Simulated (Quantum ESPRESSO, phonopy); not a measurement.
# BaO: energy less the reference against volume, fitted and tested on a withheld row

The database entry behind the starting cell differs from later determinations by our own check (about 0.7 % short), so it need not match the best structure at ambient conditions.

System: BaO, 1 Ba and 1 O in the cell, space group Fm-3m. From the study “BaO (Fm-3m): phonons against volume”.

Method: DFT PBE, scalar-relativistic, plane waves, GBRV ultrasoft pseudopotentials (Quantum ESPRESSO 7.5). Settings shared by all rows: cutoff 45 Ry. The q-mesh is coarse, and the expansion can converge slowly with it.

Computed values, one withheld:

```csv
volume (Å³/atom),energy less the reference (meV/atom)
21.227,4.71
21.555,1.21
21.883,0.00
22.211,0.94
22.54,?
22.868,8.52
23.196,14.87
```

**Question.** Choose a law, fit it, and give the withheld energy less the reference (volume = 22.54 Å³/atom).

**Law.** Energy against volume follows the Birch–Murnaghan form, which is a polynomial in the Eulerian strain: third order, a cubic in t = (V/22.211)^(−2/3) − 1. In symbols, E = c0 + c1 t + c2 t² + c3 t³, with energy less the reference in meV/atom.

**Fit.** Least squares on 6 rows gives c0 = 0.93527, c1 = -196.311, c2 = 10331.5 and c3 = 2717.42.

```csv
volume (Å³/atom),t,computed,fit,computed − fit
21.227,0.03067,4.71,4.711,-0.001
21.555,0.020188,1.21,1.205,0.005
21.883,0.0099677,0.00,0.008,-0.008
22.211,0,0.94,0.935,0.005
22.868,-0.019246,8.52,8.521,-0.001
23.196,-0.028514,14.87,14.870,0.000
```

The slope vanishes at t = 0.009465, so the minimum lies at V = 22.211 × (1 + t)^(−3/2) = 21.9 Å³/atom. There B = V d²E/dV² = (4/9)(1 + t)² (d²E/dt²) / V = 69 GPa.

**Prediction.** At volume = 22.54 Å³/atom, t = -0.0097547, so the law predicts 3.831 meV/atom. The computed value is 3.83 meV/atom, within one unit of its last digit of the prediction. The row lies between fitted rows, so this is an interpolation. The miss is of the size of the rounding of the printed values.

Measured cost of this study's runs, whether or not they are used above (PBE, BaO, cutoff 45 Ry), on shared hosts:

| program | run | atoms | k-mesh | supercell | hardware | runs | wall time |
| --- | --- | --- | --- | --- | --- | --- | --- |
| Quantum ESPRESSO's pw.x | SCF | 2 | 6×6×6 | – | 8 MPI ranks of Arm Neoverse V1 | 1 | 3.3 s |
| Quantum ESPRESSO's pw.x | cell relaxation | 2 | 8×8×8 | – | 8 MPI ranks of Arm Neoverse V1 | 1 | 14 s |
| Quantum ESPRESSO's pw.x | SCF | 2 | 8×8×8 | – | 8 MPI ranks of Arm Neoverse V1 | 7 | 3.5 to 5.4 s each |
| Quantum ESPRESSO's ph.x | phonons by linear response | 2 | 8×8×8 | – | 8 MPI ranks of Arm Neoverse V1 | 7 | 40 to 57 s each |
| Quantum ESPRESSO's pw.x | SCF | 16 in the unit cell | 3×3×3 | 2×2×2 | 4 MPI ranks of Arm Neoverse V1 | 8 | 1.7 to 2.5 min each |

Each time is that of one step. Some steps read the files of earlier runs, which need not all be listed here.

[Logs are printed without paths, hosts, clocks, repeated set-up lines and the standing remarks that a program may print on its own settings, such as how far it seeks lower states.]

[Hosts, paths, dates, database ids (printed as entryN), source tags and the programs' standing remarks are cut or masked in the printed files.]

[A step with changed settings may run another functional than the one named; its input shows which.]
